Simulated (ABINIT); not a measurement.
# How the form of the self-energy moves the gap of GaN (P6_3mc), part 2 of 2

Wanted: the gap of GaN (P6_3mc) under several approximations, with cost.

ABINIT 10.8.3; PBE and many-body steps on it, plane waves. Known limits of the many-body steps: not at the basis limit; exchange with frozen shells missing; no spin-orbit coupling.

So far. Step 6 (G0W0, von der Linden-Horsch plasmon pole): Against G0W0 in ABINIT (6×6×4 mesh, 80 bands, screening to 152.4 eV, Godby-Needs plasmon pole), the gap moves by −0.076 eV. Step 7 (G0W0, Engel-Farid plasmon pole): Against G0W0 in ABINIT (6×6×4 mesh, 80 bands, screening to 152.4 eV, Godby-Needs plasmon pole), the gap moves by −0.052 eV.

The database entry behind the starting cell differs from later determinations by our own check (about 0.3 % short, ideal inner coordinate), so it need not match the best structure at ambient conditions.

### 8. One-shot Hartree-Fock

This step: one-shot Hartree-Fock on PBE, plane waves, norm-conserving pseudopotentials.

Input file run.abi:

```
acell 3*1.0 Angstrom
rprim 
  3.179999999980 0.000000000005 0.000000000000
  -1.589999999994 2.753960784015 0.000000000000
  0.000000000000 0.000000000000 5.166000000000
ntypat 2
znucl 31 7
natom 4
typat 1 1 2 2
xred 
  0.333333333333 0.666666666667 0.000000000000
  0.666666666667 0.333333333333 0.500000000000
  0.333333333333 0.666666666667 0.375000000000
  0.666666666667 0.333333333333 0.875000000000
pp_dirpath "pseudos"
pseudos "Ga.upf, N.upf"
ecut 36
ngkpt 6 6 4
nshiftk 1
shiftk 0 0 0
kptopt 1
chksymbreak 0
istwfk *1
occopt 1
irdwfk 1
optdriver 4
nband 22
gwcalctyp 5
ecutsigx 36
symsigma 1
nkptgw 1
kptgw 
  0.0000000000 0.0000000000 0.0000000000
bdgw 
  17 20
ixc_sigma 40
fftgw 31
indata_prefix "in"
outdata_prefix "out"
tmpdata_prefix "tmp"
```

Launch:

```console
$ OMP_NUM_THREADS=1 mpirun -n 4 abinit run.abi > log
```

The log of the run:

```text
.Version 10.8.3 of ABINIT. v10.8.2 released Aug 2026.

 Symmetries : space group P6_3 m c (#186); Bravais hP (primitive hexag.)
[... echo of the input left out ...]
== DATASET  1 ==================================================================
-   mpi_nproc: 4, omp_nthreads: 1 (-1 if OMP is not activated)

--- !DatasetInfo
iteration_state: {dtset: 1, }
dimensions: {natom: 4, nkpt: 21, mband: 22, nsppol: 1, nspinor: 1, nspden: 1, mpw: 3168, }
cutoff_energies: {ecut:  36.0, pawecutdg:  -1.0, }
[...]
18   5.475 -18.404 -21.332   0.000   1.000   0.000 -21.332  -2.929   2.547
       19   7.481 -13.955 -10.011   0.000   1.000   0.000 -10.011   3.944  11.425
       20   9.813 -13.421  -8.681   0.000   1.000   0.000  -8.681   4.741  14.553

== END DATASET(S) ==============================================================
================================================================================

 -outvars: echo values of variables after computation  --------
           etotal      0.0000000000E+00
            nband          22
             nkpt          21
          spgroup         186
 [... the other variables as echoed above ...]

 Calculation completed.
```

Wall time 2.9 s (4 MPI ranks of Arm Neoverse V1, shared host); peak memory 0.2 GiB; 11 s of CPU time.

Numbers from this step:

| Quantity | Value |
| --- | --- |
| quasiparticle gap on the points computed | 8.878 eV |
| starting gap on the mesh | 2.006 eV |
| k of the valence top | 0, 0, 0 |
| k of the conduction bottom | 0, 0, 0 |
| least direct quasiparticle gap on the computed points | 8.878 eV |

Against G0W0 in ABINIT (6×6×4 mesh, 80 bands, screening to 152.4 eV, Godby-Needs plasmon pole), the gap moves by +6.577 eV.

### 9. Screening, 6×6×4 mesh, 80 bands, screening to 152.4 eV

This step: RPA screening on PBE, plane waves, norm-conserving pseudopotentials.

Edit run.abi of step 8 so:

```diff
@@ -25,14 +25,14 @@
 irdwfk 1
-optdriver 4
-nband 22
-gwcalctyp 5
-ecutsigx 36
-symsigma 1
-nkptgw 1
-kptgw 
-  0.0000000000 0.0000000000 0.0000000000
-bdgw 
-  17 20
-ixc_sigma 40
-fftgw 31
+optdriver 3
+nband 80
+ecuteps 5.6
+inclvkb 2
+awtr 1
+symchi 1
+gwcalctyp 2
+nfreqre 16
+freqremax 40 eV
+nfreqim 8
+spmeth 1
+nomegasf 120
 indata_prefix "in"
```

The log of the run:

```text
.Version 10.8.3 of ABINIT. v10.8.2 released Aug 2026.

 Symmetries : space group P6_3 m c (#186); Bravais hP (primitive hexag.)
[... echo of the input left out ...]
== DATASET  1 ==================================================================
-   mpi_nproc: 4, omp_nthreads: 1 (-1 if OMP is not activated)

--- !DatasetInfo
iteration_state: {dtset: 1, }
dimensions: {natom: 4, nkpt: 21, mband: 80, nsppol: 1, nspinor: 1, nspden: 1, mpw: 3168, }
cutoff_energies: {ecut:  36.0, pawecutdg:  -1.0, }
electrons: {nelect:   3.60000000E+01, charge:   0.00000000E+00, occopt:   1.00000000E+00, tsmear:   1.00000000E-02, }

 SCREENING: Calculation of the susceptibility and dielectric matrices

 Based on a program developped by R.W. Godby, V. Olevano, G. Onida, and L. Reining.
 Incorporated in ABINIT by V. Olevano, G.-M. Rignanese, and M. Torrent.
.Using double precision arithmetic ; gwpc =  8

[... cell and pseudopotentials left out ...]
--------------------------------------------------------------------------------

 ==== K-mesh for the wavefunctions ====
 Number of points in the irreducible wedge :    21
[... list of points left out ...]
 Together with 12 symmetry operations and time-reversal symmetry
 yields   144 points in the full Brillouin Zone.

 ==== Q-mesh for the screening function ====
 Number of points in the irreducible wedge :    21
[... list of points left out ...]
 Together with 12 symmetry operations and time-reversal symmetry
 yields   144 points in the full Brillouin Zone.

 setmesh: FFT mesh size selected  =    20x   20x   40
          total number of points  =        16000

 vcoul_init : cutoff-mode = AUXILIARY_FUNCTION
 q-points for optical limit:   1
     1)      0.000010    0.000020    0.000030

- screening: taking advantage of time-reversal symmetry
- Maximum band index for partially occupied states nbvw = 18
- Remaining bands to be divided among processors   nbcw = 62
- Number of bands treated by each node ~15

 Number of electrons calculated from density =   36.0000; Expected =   36.0000
 average of density, n =  0.117914
 r_s =    1.2651
 omega_plasma =   33.1237 [eV]

 calculating chi0 at frequencies [eV] :
  1    0.000000E+00    0.000000E+00
  2    2.666667E+00    0.000000E+00
  3    5.333333E+00    0.000000E+00
[...]
23    0.000000E+00    8.436031E+01
 24    0.000000E+00    1.187802E+02

--------------------------------------------------------------------------------
  q-point number  1        q = ( 0.000000, 0.000000, 0.000000) [r.l.u.]
--------------------------------------------------------------------------------
[... chi0 elements left out ...]
  [... further frequencies ...]

 No. of calculated frequencies >  15, stop printing
 For q-point:  0.000010 0.000020 0.000030
  dielectric constant =   5.8080
  dielectric constant without local fields =   6.2519

  Average fulfillment of the sum rule on Im[epsilon] for q-point    1 :     48.13  [%]
[... wings left out ...]
  q-point number  2        q = ( 0.166667, 0.000000, 0.000000) [r.l.u.]
--------------------------------------------------------------------------------
[... chi0 elements left out ...]
  [... further frequencies ...]

 No. of calculated frequencies >  15, stop printing
  Average fulfillment of the sum rule on Im[epsilon] for q-point    2 :     62.44  [%]

 [... 19 further q-points ...]
```

Wall time 4.1 min (4 MPI ranks); peak memory 1.3 GiB; 16 min of CPU time.

This step gave:

- ε∞ with local fields, on this mesh, along the program's q direction: 5.808
- the same without local fields: 6.252
- plasma frequency: 33.12 eV
- plane waves in the screening matrix: 197

### 10. G0W0, contour deformation

This step: G0W0 on PBE, plane waves, norm-conserving pseudopotentials.

Edit run.abi of step 9 so:

```diff
@@ -25,14 +25,14 @@
 irdwfk 1
-optdriver 3
+optdriver 4
 nband 80
+gwcalctyp 2
+ecutsigx 36
+symsigma 1
+nkptgw 1
+kptgw 
+  0.0000000000 0.0000000000 0.0000000000
+bdgw 
+  17 20
 ecuteps 5.6
-inclvkb 2
-awtr 1
-symchi 1
-gwcalctyp 2
-nfreqre 16
-freqremax 40 eV
-nfreqim 8
-spmeth 1
-nomegasf 120
+irdscr 1
 indata_prefix "in"
```

The log of the run:

```text
.Version 10.8.3 of ABINIT. v10.8.2 released Aug 2026.

 Symmetries : space group P6_3 m c (#186); Bravais hP (primitive hexag.)
[... echo of the input left out ...]
== DATASET  1 ==================================================================
-   mpi_nproc: 4, omp_nthreads: 1 (-1 if OMP is not activated)

--- !DatasetInfo
iteration_state: {dtset: 1, }
dimensions: {natom: 4, nkpt: 21, mband: 80, nsppol: 1, nspinor: 1, nspden: 1, mpw: 3168, }
cutoff_energies: {ecut:  36.0, pawecutdg:  -1.0, }
[...]
18   5.475 -18.404 -21.332   3.210   0.779  -0.283 -18.184   0.219   5.695
[...]
20   9.813 -13.421  -8.681  -3.963   0.817  -0.224 -12.786   0.635  10.448
       20   0.000   0.000   0.000  -0.000   0.000   0.000  -0.000  -0.000  -0.000

== END DATASET(S) ==============================================================
================================================================================

 -outvars: echo values of variables after computation  --------
           etotal      0.0000000000E+00
            nband          80
             nkpt          21
          spgroup         186
 [... the other variables as echoed above ...]

 Calculation completed.
```

Run time: 5.5 s. Hardware: 4 MPI ranks; peak memory 1.1 GiB; 22 s of CPU time.

This step gave:

| Property | Result |
| --- | --- |
| G0W0 gap on the points computed | 2.326 eV |
| starting gap on the mesh | 2.006 eV |
| k of the valence top | 0, 0, 0 |
| k of the conduction bottom | 0, 0, 0 |
| least direct G0W0 gap on the computed points | 2.326 eV |

Against G0W0 in ABINIT (6×6×4 mesh, 80 bands, screening to 152.4 eV, Godby-Needs plasmon pole), the gap moves by +0.025 eV.

### 11. Screening, 6×6×4 mesh, 80 bands, screening to 152.4 eV

This step: RPA screening on PBE, plane waves, norm-conserving pseudopotentials.

Edit run.abi of step 10 so:

```diff
@@ -25,14 +25,11 @@
 irdwfk 1
-optdriver 4
+optdriver 3
 nband 80
-gwcalctyp 2
-ecutsigx 36
-symsigma 1
-nkptgw 1
-kptgw 
-  0.0000000000 0.0000000000 0.0000000000
-bdgw 
-  17 20
 ecuteps 5.6
-irdscr 1
+inclvkb 2
+awtr 1
+symchi 1
+gwcalctyp 1
+nfreqre 0
+nfreqim 16
 indata_prefix "in"
```

The log of the run:

```text
.Version 10.8.3 of ABINIT. v10.8.2 released Aug 2026.

 Symmetries : space group P6_3 m c (#186); Bravais hP (primitive hexag.)
[... echo of the input left out ...]
== DATASET  1 ==================================================================
-   mpi_nproc: 4, omp_nthreads: 1 (-1 if OMP is not activated)

--- !DatasetInfo
iteration_state: {dtset: 1, }
dimensions: {natom: 4, nkpt: 21, mband: 80, nsppol: 1, nspinor: 1, nspden: 1, mpw: 3168, }
cutoff_energies: {ecut:  36.0, pawecutdg:  -1.0, }
[...]
No. of calculated frequencies >  15, stop printing
 For q-point:  0.000010 0.000020 0.000030
  dielectric constant =   5.7735
  dielectric constant without local fields =   6.2146

  Average fulfillment of the sum rule on Im[epsilon] for q-point    1 :     48.13  [%]
[... wings left out ...]
  q-point number  2        q = ( 0.166667, 0.000000, 0.000000) [r.l.u.]
--------------------------------------------------------------------------------
[... chi0 elements left out ...]
  [... further frequencies ...]

 No. of calculated frequencies >  15, stop printing
  Average fulfillment of the sum rule on Im[epsilon] for q-point    2 :     62.44  [%]

 [... 19 further q-points ...]
```

Elapsed: 8.9 min, on 4 MPI ranks; peak memory 1.2 GiB.

Numbers from this step:

```
ε∞ with local fields, on this mesh, along the program's q direction : 5.774
the same without local fields                                       : 6.215
plasma frequency                                                    : 33.12 eV
plane waves in the screening matrix                                 : 197
```

### 12. G0W0, analytic continuation

This step: G0W0 on PBE, plane waves, norm-conserving pseudopotentials.

Edit run.abi of step 11 so:

```diff
@@ -25,11 +25,16 @@
 irdwfk 1
-optdriver 3
+optdriver 4
 nband 80
+gwcalctyp 1
+ecutsigx 36
+symsigma 1
+nkptgw 1
+kptgw 
+  0.0000000000 0.0000000000 0.0000000000
+bdgw 
+  17 20
 ecuteps 5.6
-inclvkb 2
-awtr 1
-symchi 1
-gwcalctyp 1
-nfreqre 0
-nfreqim 16
+irdscr 1
+nomegasi 12
+omegasimax 25 eV
 indata_prefix "in"
```

The log of the run:

```text
.Version 10.8.3 of ABINIT. v10.8.2 released Aug 2026.

 Symmetries : space group P6_3 m c (#186); Bravais hP (primitive hexag.)
[... echo of the input left out ...]
== DATASET  1 ==================================================================
-   mpi_nproc: 4, omp_nthreads: 1 (-1 if OMP is not activated)

--- !DatasetInfo
iteration_state: {dtset: 1, }
dimensions: {natom: 4, nkpt: 21, mband: 80, nsppol: 1, nspinor: 1, nspden: 1, mpw: 3168, }
cutoff_energies: {ecut:  36.0, pawecutdg:  -1.0, }
[...]
18  -1.003 -18.404 -21.332   3.219   0.764  -0.308 -18.181   0.223  -0.780
[...]
20   3.335 -13.421  -8.681  -3.956   0.821  -0.217 -12.778   0.643   3.978
       20   0.000   0.000   0.000  -0.022  -0.009  -0.014  -0.026  -0.026  -0.026

== END DATASET(S) ==============================================================
================================================================================

 -outvars: echo values of variables after computation  --------
           etotal      0.0000000000E+00
            nband          80
             nkpt          21
          spgroup         186
 [... the other variables as echoed above ...]

 Calculation completed.
```

Wall time 7 s (4 MPI ranks); peak memory 1.2 GiB; 28 s of CPU time.

This step gave:

| Property | Result |
| --- | --- |
| G0W0 gap on the points computed | 2.303 eV |
| starting gap on the mesh | 2.006 eV |
| k of the valence top | 0, 0, 0 |
| k of the conduction bottom | 0, 0, 0 |
| least direct G0W0 gap on the computed points | 2.303 eV |

Against G0W0 in ABINIT (6×6×4 mesh, 80 bands, screening to 152.4 eV, Godby-Needs plasmon pole), the gap moves by +0.002 eV.

### 13. Side by side

Times are wall times on 4 MPI ranks of Arm Neoverse V1, shared host, good to a factor of about two. A run's time includes the screening step that it read.

| run | mesh | bands | screening cutoff (eV) | DFT gap (eV) | gap on the mesh (eV) | direct (eV) | ε∞ used | time |
| --- | --- | --- | --- | --- | --- | --- | --- | --- |
| G0W0, Godby-Needs plasmon pole | 6×6×4 | 80 | 152.4 | 2.006 | 2.301 | 2.301 | 5.77 | 2.4 min |
| G0W0, Hybertsen-Louie plasmon pole | 6×6×4 | 80 | 152.4 | 2.006 | 2.347 | 2.347 | 5.77 | 2.4 min |
| G0W0, von der Linden-Horsch plasmon pole | 6×6×4 | 80 | 152.4 | 2.006 | 2.225 | 2.225 | 5.77 | 2.4 min |
| G0W0, Engel-Farid plasmon pole | 6×6×4 | 80 | 152.4 | 2.006 | 2.249 | 2.249 | 5.77 | 2.4 min |
| one-shot Hartree-Fock | 6×6×4 | - | - | 2.006 | 8.878 | 8.878 | - | 2.9 s |
| G0W0, contour deformation | 6×6×4 | 80 | 152.4 | 2.006 | 2.326 | 2.326 | 5.81 | 4.2 min |
| G0W0, analytic continuation | 6×6×4 | 80 | 152.4 | 2.006 | 2.303 | 2.303 | 5.77 | 9 min |

### 14. Outcome

| Item | Value |
| --- | --- |
| G0W0, Godby-Needs plasmon pole | 2.301 eV |
| G0W0, Hybertsen-Louie plasmon pole | 2.347 eV |
| G0W0, von der Linden-Horsch plasmon pole | 2.225 eV |
| G0W0, Engel-Farid plasmon pole | 2.249 eV |
| one-shot Hartree-Fock | 8.878 eV |
| G0W0, contour deformation | 2.326 eV |
| G0W0, analytic continuation | 2.303 eV |
| known limits | not at the basis limit; exchange with frozen shells missing; no spin-orbit coupling |

In words: G0W0, Hybertsen-Louie plasmon pole: +0.046 eV against G0W0, Godby-Needs plasmon pole. G0W0, von der Linden-Horsch plasmon pole: −0.076 eV against G0W0, Godby-Needs plasmon pole. G0W0, Engel-Farid plasmon pole: −0.052 eV against G0W0, Godby-Needs plasmon pole. One-shot Hartree-Fock: +6.577 eV against G0W0, Godby-Needs plasmon pole. G0W0, contour deformation: +0.025 eV against G0W0, Godby-Needs plasmon pole. G0W0, analytic continuation: +0.002 eV against G0W0, Godby-Needs plasmon pole. Bare exchange alone opens the gap to 8.88 eV; against G0W0, correlation takes back 6.58 eV. Bands and cutoff are finite, so the gap is not at the basis limit. The miss can reach some tenths of an eV and take either sign; the mesh is an error of its own. In the G0W0 runs levels were corrected at 1 k point alone, so a gap called «on the mesh» is the least over those, and an edge elsewhere would be missed. The norm-conserving file of at least one element keeps a d shell over frozen s and p shells of the same row. Exchange with those shells is missing from the self-energy, an error of 0.3 to 0.9 eV in cases checked, whose sign depends on which edge lies on those atoms. The many-body steps are scalar-relativistic: spin-orbit coupling is not in them.

[Paths, hosts, dates, memory and timing lines, banners, echoed tables and standing remarks are left out of the program output.]

[Logs are printed without paths, hosts, clocks, repeated set-up lines and the standing remarks that a program may print on its own settings, such as how far it seeks lower states.]

[Runs of the session that timed out or met a known fault of the program may be left out.]

[Hosts, paths, dates, database ids (printed as entryN), source tags and the programs' standing remarks are cut or masked in the printed files.]

[G0W0 gaps are taken among the corrected bands and points alone; a level outside them can change the order at an edge.]

[Where the unnamed code stands beside ABINIT at settings called matched, ABINIT's density can come from a denser mesh and the files from another edition; pairs whose starting gaps differed by over 0.03 eV were left out, so agreement reads better than it is.]
